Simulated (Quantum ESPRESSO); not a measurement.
# ZrO2 (Cubic zirconia): third-order response

Aim: Raman and infrared lines of ZrO2 (Cubic zirconia).

Main program and level: Quantum ESPRESSO 8.0 development, patched; DFT LDA, scalar-relativistic, plane waves, PseudoDojo norm-conserving pseudopotentials.

The database entry behind the starting cell differs from later determinations by our own check (about 0.5 % short), so it need not match the best structure at ambient conditions.

### Step 1. The starting structure

The structure is cubic, space group Fm-3m (No. 225). Conventional cell: a = 5.070 Å, b = 5.070 Å, c = 5.070 Å, α = 90.00°, β = 90.00°, γ = 90.00°. Zr has 8 O at 2.20 Å nearest. Nearest to O lie 4 Zr at 2.20 Å. Farther neighbours and most contacts between anions are not listed.

### Step 2. A probe with smearing

Before anything dear is run, a loose run with smearing shows whether this is a metal and how far the cell is from rest.

probe.in reads:

```
&CONTROL
  calculation = 'scf'
  prefix      = 'x'
  outdir      = './tmp'
  pseudo_dir  = './pseudo'
  tprnfor     = .true.
  tstress     = .true.
  verbosity   = 'high'
/
&SYSTEM
  ibrav       = 0
  nat         = 3
  ntyp        = 2
  ecutwfc     = 84.0
  occupations = 'smearing'
  smearing    = 'gaussian'
  degauss     = 0.01
/
&ELECTRONS
  conv_thr         = 1.0d-07
  mixing_beta      = 0.7
  electron_maxstep = 100
/
ATOMIC_SPECIES
 Zr     91.2240  Zr.upf
 O      15.9990  O.upf
CELL_PARAMETERS angstrom
    -2.535000000    0.000000000    2.535000000
     0.000000000    2.535000000    2.535000000
    -2.535000000    2.535000000    0.000000000
ATOMIC_POSITIONS crystal
 Zr     0.000000000   0.000000000   0.000000000
 O      0.750000000   0.750000000   0.750000000
 O      0.250000000   0.250000000   0.250000000
K_POINTS automatic
 6 6 6 0 0 0
```

Started as:

```
$ OMP_NUM_THREADS=1 mpirun -n 4 pw.x -nk 4 -in probe.in > probe.out
```

What it wrote:

```text
[banners, grids, parts of the stress and lines that vanish by symmetry left out]
Program PWSCF v.8.0dev
     Message from routine setup:
     using ibrav=0 with symmetry is DISCOURAGED, use correct ibrav instead
[...]
kinetic-energy cutoff     =      84.0000  Ry
     charge density cutoff     =     336.0000  Ry
     scf convergence threshold =      1.0E-07
[...]
Exchange-correlation= SLA-PW-NOGX-NOGC
                           (   1   4   0   0   0   0   0)
[...]
48 Sym. Ops., with inversion, found
[...]
(     0          1          0      )
                  (     0          0          1      )
[...]
(  0.0000000  1.0000000  0.0000000 )
                  (  0.0000000  0.0000000  1.0000000 )
[...]
(     1          0         -1      )
                  (     0          0         -1      )
[...]
(     0          1         -1      )
                  (     0          1          0      )
[...]
( -1.0000000  0.0000000  0.0000000 )
                  (  0.0000000  1.0000000  0.0000000 )
[...]
number of k points=    16  Gaussian smearing, width (Ry)=  0.0100
[...]
End of self-consistent calculation
[...]
the Fermi energy is    13.5526 ev
!    total energy              =    -167.85904884 Ry
[...]
convergence has been achieved in  11 iterations
[...]
atom    1 type  1   force =     0.00000000    0.00000000    0.00000000
     atom    2 type  2   force =     0.00000000    0.00000000   -0.00000000
     atom    3 type  2   force =    -0.00000000   -0.00000000    0.00000000
[...]
Total force =     0.000000     Total SCF correction =     0.000000
[...]
total   stress  (Ry/bohr**3)                   (kbar)     P=      -70.07
[...]
XML data file, charge density, pseudopotentials, collected wavefunctions

   JOB DONE.
```

Elapsed: 5.2 s, on 4 MPI ranks of Intel Xeon at 2.70GHz, shared host.

This step gave:

```yaml
volume_per_atom: 10.86 Å³
pressure: -7.007 GPa
gap_on_the_k_mesh: 3.286 eV
```

A gap of 3.3 eV opens on this mesh, so the crystal is taken as an insulator; the start stands at -7.0 GPa.

### Step 3. Relaxation

The relaxation runs at a cutoff a fifth above that of the response, since stress converges more slowly with the basis than frequencies do. Forces and stress are brought to rest with tight thresholds.

relax.in reads:

```
&CONTROL
  calculation   = 'vc-relax'
  prefix        = 'x'
  outdir        = './tmp'
  pseudo_dir    = './pseudo'
  tprnfor       = .true.
  tstress       = .true.
  forc_conv_thr = 2.0d-05
  etot_conv_thr = 1.0d-07
  nstep         = 40
/
&SYSTEM
  ibrav       = 0
  nat         = 3
  ntyp        = 2
  ecutwfc     = 101
  occupations = 'fixed'
  nbnd        = 14
/
&ELECTRONS
  conv_thr         = 1.0d-11
  mixing_beta      = 0.7
  electron_maxstep = 100
/
&IONS
/
&CELL
  press_conv_thr = 0.2
/
ATOMIC_SPECIES
 Zr     91.2240  Zr.upf
 O      15.9990  O.upf
CELL_PARAMETERS angstrom
    -2.535000000    0.000000000    2.535000000
     0.000000000    2.535000000    2.535000000
    -2.535000000    2.535000000    0.000000000
ATOMIC_POSITIONS crystal
 Zr     0.000000000   0.000000000   0.000000000
 O      0.750000000   0.750000000   0.750000000
 O      0.250000000   0.250000000   0.250000000
K_POINTS automatic
 8 8 8 0 0 0
```

Started as:

```
$ OMP_NUM_THREADS=1 mpirun -n 4 pw.x -nk 4 -in relax.in > relax.out
```

What it wrote:

```text
[banners, grids, parts of the stress and lines that vanish by symmetry left out]
[banner, memory and clock lines left out]
Program PWSCF v.8.0dev

[...]
kinetic-energy cutoff     =     101.0000  Ry
     charge density cutoff     =     404.0000  Ry
     scf convergence threshold =      1.0E-11
[...]
energy convergence thresh.=      1.0E-07
     force convergence thresh. =      2.0E-05
     press convergence thresh. =      2.0E-01
     Exchange-correlation= SLA-PW-NOGX-NOGC
                           (   1   4   0   0   0   0   0)
[...]
48 Sym. Ops., with inversion, found
[...]
number of k points=    29
[...]
End of self-consistent calculation
[...]
highest occupied, lowest unoccupied level (ev):    12.0502   15.3362
!    total energy              =    -167.85909392 Ry
[...]
convergence has been achieved in  13 iterations
[...]
atom    1 type  1   force =     0.00000000    0.00000000   -0.00000000
     atom    2 type  2   force =     0.00000000   -0.00000000    0.00000000
     atom    3 type  2   force =    -0.00000000   -0.00000000    0.00000000
     Total force =     0.000000     Total SCF correction =     0.000000
[...]
total   stress  (Ry/bohr**3)                   (kbar)     P=      -69.57
[...]
number of bfgs steps    =   0
[...]
CELL_PARAMETERS (angstrom)
[...]
ATOMIC_POSITIONS (crystal)
Zr              -0.0000000000       -0.0000000000        0.0000000000
O                0.7500000000        0.7500000000        0.7500000000
O                0.2500000000        0.2500000000        0.2500000000
[...]
New effective cutoffs (rho, wfc):  413.56  103.42
[...]
End of self-consistent calculation
[...]
highest occupied, lowest unoccupied level (ev):    12.6494   16.0293
!    total energy              =    -167.86037606 Ry
[...]
convergence has been achieved in  10 iterations
[...]
atom    1 type  1   force =     0.00000000    0.00000000    0.00000000
     atom    2 type  2   force =     0.00000000    0.00000000    0.00000000
     atom    3 type  2   force =     0.00000000    0.00000000    0.00000000
     Total force =     0.000000     Total SCF correction =     0.000000
[...]
total   stress  (Ry/bohr**3)                   (kbar)     P=       23.53
[...]
number of bfgs steps    =   1
[...]
CELL_PARAMETERS (angstrom)
[...]
ATOMIC_POSITIONS (crystal)
Zr              -0.0000000000        0.0000000000       -0.0000000000
[...]
New effective cutoffs (rho, wfc):  411.12  102.81
[...]
End of self-consistent calculation
[...]
highest occupied, lowest unoccupied level (ev):    12.4982   15.8549
!    total energy              =    -167.86051993 Ry
[...]
convergence has been achieved in  10 iterations
[...]
atom    1 type  1   force =    -0.00000000    0.00000000   -0.00000000
     atom    2 type  2   force =    -0.00000000   -0.00000000    0.00000000
     atom    3 type  2   force =     0.00000000    0.00000000   -0.00000000
     Total force =     0.000000     Total SCF correction =     0.000000
[...]
total   stress  (Ry/bohr**3)                   (kbar)     P=       -1.02
[...]
number of bfgs steps    =   2
[...]
CELL_PARAMETERS (angstrom)
[...]
ATOMIC_POSITIONS (crystal)
[...]
New effective cutoffs (rho, wfc):  411.22  102.83
[...]
End of self-consistent calculation
[...]
highest occupied, lowest unoccupied level (ev):    12.5045   15.8622
!    total energy              =    -167.86052021 Ry
[...]
convergence has been achieved in   8 iterations
[...]
atom    1 type  1   force =     0.00000000    0.00000000   -0.00000000
     atom    2 type  2   force =    -0.00000000   -0.00000000    0.00000000
     atom    3 type  2   force =     0.00000000    0.00000000   -0.00000000
     Total force =     0.000000     Total SCF correction =     0.000000
[...]
total   stress  (Ry/bohr**3)                   (kbar)     P=       -0.01
[...]
number of bfgs steps    =   3
[...]
small trust_radius: resetting bfgs history
[...]
CELL_PARAMETERS (angstrom)
[...]
ATOMIC_POSITIONS (crystal)
[...]
New effective cutoffs (rho, wfc):  411.22  102.83
[...]
End of self-consistent calculation
[...]
highest occupied, lowest unoccupied level (ev):    12.5046   15.8623
!    total energy              =    -167.86052021 Ry
[...]
convergence has been achieved in   2 iterations
[...]
atom    1 type  1   force =     0.00000000   -0.00000000    0.00000000
     atom    2 type  2   force =     0.00000000    0.00000000   -0.00000000
     atom    3 type  2   force =    -0.00000000   -0.00000000    0.00000000
     Total force =     0.000000     Total SCF correction =     0.000000
[...]
total   stress  (Ry/bohr**3)                   (kbar)     P=        0.01
[...]
bfgs converged in   5 scf cycles and   4 bfgs steps
[...]
End of BFGS Geometry Optimization
     Final enthalpy           =    -167.8605202055 Ry
     File ./tmp/x.bfgs deleted, as requested
[...]
CELL_PARAMETERS (angstrom)
[...]
ATOMIC_POSITIONS (crystal)
[...]
O                0.7500000000        0.7500000000        0.7500000000
O                0.2500000000        0.2500000000        0.2500000000
[...]
Final scf calculation at the relaxed structure.
[...]
kinetic-energy cutoff     =     101.0000  Ry
     charge density cutoff     =     404.0000  Ry
     scf convergence threshold =      1.0E-13
[...]
press convergence thresh. =      2.0E-01
     Exchange-correlation= SLA-PW-NOGX-NOGC
                           (   1   4   0   0   0   0   0)
[...]
48 Sym. Ops., with inversion, found
[...]
number of k points=    29
[...]
End of self-consistent calculation
[...]
highest occupied, lowest unoccupied level (ev):    12.5046   15.8623
!    total energy              =    -167.86051742 Ry
[...]
convergence has been achieved in  20 iterations
[...]
atom    1 type  1   force =    -0.00000000   -0.00000000   -0.00000000
     atom    2 type  2   force =     0.00000000    0.00000000    0.00000000
     atom    3 type  2   force =     0.00000000    0.00000000    0.00000000
     Total force =     0.000000     Total SCF correction =     0.000000
[...]
total   stress  (Ry/bohr**3)                   (kbar)     P=        0.01
[...]
XML data file, charge density, pseudopotentials, collected wavefunctions
```

Run time: 67 s. Hardware: 4 MPI ranks; 4.5 min of CPU time.

Relaxation path:

```csv
step,energy less that of the first step (eV),largest force (eV/Å),pressure (GPa),volume (Å³)
1,0.0000,0.0000,-6.96,32.58
2,-0.0174,0.0000,2.35,31.44
3,-0.0194,0.0000,-0.10,31.72
4,-0.0194,0.0000,0.00,31.71
5,-0.0194,0.0000,0.00,31.71
6,-0.0194,0.0000,0.00,31.71
```

```csv
"conventional cell, symmetrised",before,after,change
a (Å),5.070,5.024,-0.9 %
b (Å),5.070,5.024,-0.9 %
c (Å),5.070,5.024,-0.9 %
volume (Å³/atom),10.86,10.57,-2.7 %
```

The relaxed structure:

```xyz
3
Lattice="-2.5122 0.0000 2.5122 0.0000 2.5122 2.5122 -2.5122 2.5122 0.0000" Properties=species:S:1:pos:R:3 pbc="T T T"
Zr    0.0000    0.0000    0.0000
O    -3.7682    3.7682    3.7682
O    -1.2561    1.2561    1.2561
```

The last row of the table of steps is pw.x's closing run on a basis chosen anew for the final cell, so its energy can jump.

This step gave:

```yaml
volume_per_atom: 10.57 Å³
pressure: 0.001 GPa
gap_on_the_k_mesh: 3.358 eV
```

The volume changes by -2.7 % from the cell with which this run began.

### Step 4. Ground state

The response is built on this ground state, so it is converged far tighter than an energy would need. With a gap, occupations are fixed, which also allows the response to an electric field.

scf.in reads:

```
&CONTROL
  calculation = 'scf'
  prefix      = 'x'
  outdir      = './tmp'
  pseudo_dir  = './pseudo'
  tprnfor     = .true.
  tstress     = .true.
/
&SYSTEM
  ibrav       = 0
  nat         = 3
  ntyp        = 2
  ecutwfc     = 84.0
  occupations = 'fixed'
  nbnd        = 14
/
&ELECTRONS
  conv_thr         = 1.0d-12
  mixing_beta      = 0.7
  electron_maxstep = 100
/
ATOMIC_SPECIES
 Zr     91.2240  Zr.upf
 O      15.9990  O.upf
CELL_PARAMETERS angstrom
    -2.512151665    0.000000000    2.512151665
     0.000000000    2.512151665    2.512151665
    -2.512151665    2.512151665    0.000000000
ATOMIC_POSITIONS crystal
 Zr     0.000000000   0.000000000   0.000000000
 O      0.750000000   0.750000000   0.750000000
 O      0.250000000   0.250000000   0.250000000
K_POINTS automatic
 8 8 8 0 0 0
```

Started as:

```
$ OMP_NUM_THREADS=1 mpirun -n 4 pw.x -nk 4 -in scf.in > scf.out
```

What it wrote:

```text
[banners, grids, parts of the stress and lines that vanish by symmetry left out]
[banner, memory and clock lines left out]
Program PWSCF v.8.0dev

[...]
kinetic-energy cutoff     =      84.0000  Ry
     charge density cutoff     =     336.0000  Ry
     scf convergence threshold =      1.0E-12
[...]
Exchange-correlation= SLA-PW-NOGX-NOGC
                           (   1   4   0   0   0   0   0)
[...]
48 Sym. Ops., with inversion, found
[...]
number of k points=    29
[...]
End of self-consistent calculation
[...]
highest occupied, lowest unoccupied level (ev):    12.5046   15.8623
!    total energy              =    -167.86047479 Ry
[...]
convergence has been achieved in  16 iterations
[...]
atom    1 type  1   force =     0.00000000    0.00000000    0.00000000
     atom    2 type  2   force =     0.00000000    0.00000000    0.00000000
     atom    3 type  2   force =    -0.00000000   -0.00000000    0.00000000
     Total force =     0.000000     Total SCF correction =     0.000000
[...]
total   stress  (Ry/bohr**3)                   (kbar)     P=       -0.43
[...]
XML data file, charge density, pseudopotentials, collected wavefunctions
```

Elapsed: 9.9 s, on 4 MPI ranks; 38 s of CPU time.

This step gave:

```yaml
pressure: -0.04300 GPa
```

The cell stands at -0.043 GPa, close enough for phonons.

### Step 5. Linear response at Γ

At q = 0 one unit cell holds all displacements; symmetry groups them into irreducible representations that are solved one by one. The response to a field gives ε∞ and the Born charges, which polar modes need. Third-order response adds the Raman tensors.

ph.in reads:

```
phonons
&INPUTPH
  prefix = 'x'
  outdir = './tmp'
  fildyn = 'g.dyn'
  tr2_ph = 1.0d-18
  epsil  = .true.
  lraman = .true.
  elop   = .true.
/
0.000000000000 0.000000000000 0.000000000000
```

Started as:

```
$ OMP_NUM_THREADS=1 mpirun -n 4 ph.x -nk 4 -in ph.in > ph.out
```

What it wrote:

```text
[banners, grids, parts of the stress and lines that vanish by symmetry left out]
[banner, memory and clock lines left out]
Program PHONON v.8.0dev

[...]
(   1q-points):
[...]
Exchange-correlation= PW
                           (   1   4   0   0   0   0   0)
[...]
kinetic-energy cut-off    =      84.0000  Ry
     charge density cut-off    =     336.0000  Ry
     convergence threshold     =      1.0E-18
[...]
Exchange-correlation= PW
                           (   1   4   0   0   0   0   0)
[...]
q = (   0.0000000   0.0000000   0.0000000 )
     49 Sym.Ops. (with q -> -q+G )
     G cutoff =  383.6180  (  22219 G-vectors)     FFT grid: ( 40, 40, 40)
     number of k points=    29
[...]
Mode symmetry, O_h (m-3m)  point group:
[...]
Dielectric constant
[...]
End of electric fields calculation
          Dielectric constant in cartesian axis
          (       5.770847871       0.000000000       0.000000000 )
          (       0.000000000       5.770847871      -0.000000000 )
          (       0.000000000      -0.000000000       5.770847871 )
          Effective charges (d Force / dE) in cartesian axis without acoustic sum rule applied (asr)
           atom    1  Zr    Mean Z*:        5.74220
      Ex  (        5.74220       -0.00000        0.00000 )
      Ey  (       -0.00000        5.74220       -0.00000 )
      Ez  (        0.00000       -0.00000        5.74220 )
           atom    2  O     Mean Z*:       -2.87118
      Ex  (       -2.87118        0.00000       -0.00000 )
      Ey  (        0.00000       -2.87118        0.00000 )
      Ez  (        0.00000        0.00000       -2.87118 )
           atom    3  O     Mean Z*:       -2.87118
      Ex  (       -2.87118       -0.00000       -0.00000 )
      Ey  (       -0.00000       -2.87118        0.00000 )
      Ez  (       -0.00000        0.00000       -2.87118 )
          Effective charges Sum: Mean:       -0.00016
[...]
Effective charges (d Force / dE) in cartesian axis with asr applied:
           atom    1  Zr    Mean Z*:        5.74225
[...]
atom    2  O     Mean Z*:       -2.87113
[...]
atom    3  O     Mean Z*:       -2.87113
[...]
Dielectric constant from finite-differences
          (       5.770791810      -0.000000000       0.000000000 )
          (       0.000000000       5.770791810      -0.000000000 )
          (       0.000000000      -0.000000000       5.770791810 )
[...]
(       0.000000000      -0.000000000       0.000000000 )
          (       0.000000000       0.000000000      -0.000000000 )
          (       0.000000000      -0.000000000       0.000000000 )
          (      -0.000000000      -0.000000000      -0.000000000 )
          (       0.000000000       0.000000000       0.000000000 )
          (      -0.000000000      -0.000000000       0.000000000 )
          (       0.000000000      -0.000000000      -0.000000000 )
          (       0.000000000       0.000000000      -0.000000000 )
[...]
(       0.000000000       0.000000000      -0.000000000 )
          (       0.746263011      -0.000000000       0.000000000 )
          (       0.000000000       0.746263011       0.000000000 )
          (       0.746263011      -0.000000000      -0.000000000 )
          (       0.000000000      -0.000000000       0.000000000 )
[...]
Representation #   1 modes #   1   2   3
[...]
End of self-consistent calculation
     Convergence has been achieved
     Representation #   2 modes #   4   5   6
[...]
End of self-consistent calculation
     Convergence has been achieved
     Representation #   3 modes #   7   8   9
[...]
End of self-consistent calculation
     Convergence has been achieved
[...]
Dielectric constant in cartesian axis
          (       5.770847871       0.000000000       0.000000000 )
          (       0.000000000       5.770847871      -0.000000000 )
          (       0.000000000      -0.000000000       5.770847871 )
          Effective charges (d Force / dE) in cartesian axis without acoustic sum rule applied (asr)
           atom    1  Zr    Mean Z*:        5.74220
      Ex  (        5.74220       -0.00000        0.00000 )
      Ey  (       -0.00000        5.74220       -0.00000 )
      Ez  (        0.00000       -0.00000        5.74220 )
           atom    2  O     Mean Z*:       -2.87118
      Ex  (       -2.87118        0.00000       -0.00000 )
      Ey  (        0.00000       -2.87118        0.00000 )
      Ez  (        0.00000        0.00000       -2.87118 )
           atom    3  O     Mean Z*:       -2.87118
      Ex  (       -2.87118       -0.00000       -0.00000 )
      Ey  (       -0.00000       -2.87118        0.00000 )
      Ez  (       -0.00000        0.00000       -2.87118 )
          Effective charges Sum: Mean:       -0.00016
[...]
Effective charges (d Force / dE) in cartesian axis with asr applied:
           atom    1  Zr    Mean Z*:        5.74225
[...]
atom    2  O     Mean Z*:       -2.87113
[...]
atom    3  O     Mean Z*:       -2.87113
[...]
q = (    0.000000000   0.000000000   0.000000000 )
[...]
freq (    1) =       0.038764 [THz] =       1.293019 [cm-1]
     freq (    2) =       0.038764 [THz] =       1.293019 [cm-1]
     freq (    3) =       0.038764 [THz] =       1.293019 [cm-1]
     freq (    4) =       7.944394 [THz] =     264.996476 [cm-1]
     freq (    5) =       7.944394 [THz] =     264.996476 [cm-1]
     freq (    6) =       7.944394 [THz] =     264.996476 [cm-1]
     freq (    7) =      17.472375 [THz] =     582.815705 [cm-1]
     freq (    8) =      17.472375 [THz] =     582.815705 [cm-1]
     freq (    9) =      17.472375 [THz] =     582.815705 [cm-1]
[...]
Mode symmetry, O_h (m-3m)  point group:
     freq (   1-   3) =          1.3  [cm-1]   --> T_1u G_15  G_4- I
     freq (   4-   6) =        265.0  [cm-1]   --> T_1u G_15  G_4- I
     freq (   7-   9) =        582.8  [cm-1]   --> T_2g G_25' G_5+ R
```

It took 7.3 min on 4 MPI ranks.

Numbers from this step:

```yaml
miss_of_the_charge_sum_rule: 1.60e-4 e
largest_acoustic_frequency_at_the_zone_centre_before_the_sum_rule: 1.29 cm⁻¹
highest_optical_zone_centre_mode_no_lo_to_term: 582.8 cm⁻¹
lowest_optical_zone_centre_mode: 265 cm⁻¹
mean_high_frequency_dielectric_constant: 5.771
largest_born_charge_in_size_third_of_the_trace: 5.742 e
```

Born charge (rows field, columns displacement), before the sum rule (e), principal values of the symmetric part by kind of site:

```csv
atom,atoms with these values,low,middle,high,mean
Zr1,1,5.74,5.74,5.74,5.74
O2,2,-2.87,-2.87,-2.87,-2.87
```

In full for Zr1:

```
5.74 0.00 0.00
0.00 5.74 0.00
0.00 0.00 5.74
```

High-frequency dielectric tensor:

```
5.77 0.00 0.00
0.00 5.77 0.00
0.00 0.00 5.77
```

The acoustic modes at Γ come out as far as 1.3 cm⁻¹ from zero, where they should vanish, a small numerical error; the Born charges miss their sum rule by 1.6e-4 e, which is good.

[end of part 1 of 2]

[Host names and launcher messages were left out of these logs when they were recorded.]

[Logs are printed without paths, hosts, clocks, repeated set-up lines and the standing remarks that a program may print on its own settings, such as how far it seeks lower states.]

[Hosts, paths, dates, database ids (printed as entryN), source tags and the programs' standing remarks are cut or masked in the printed files.]
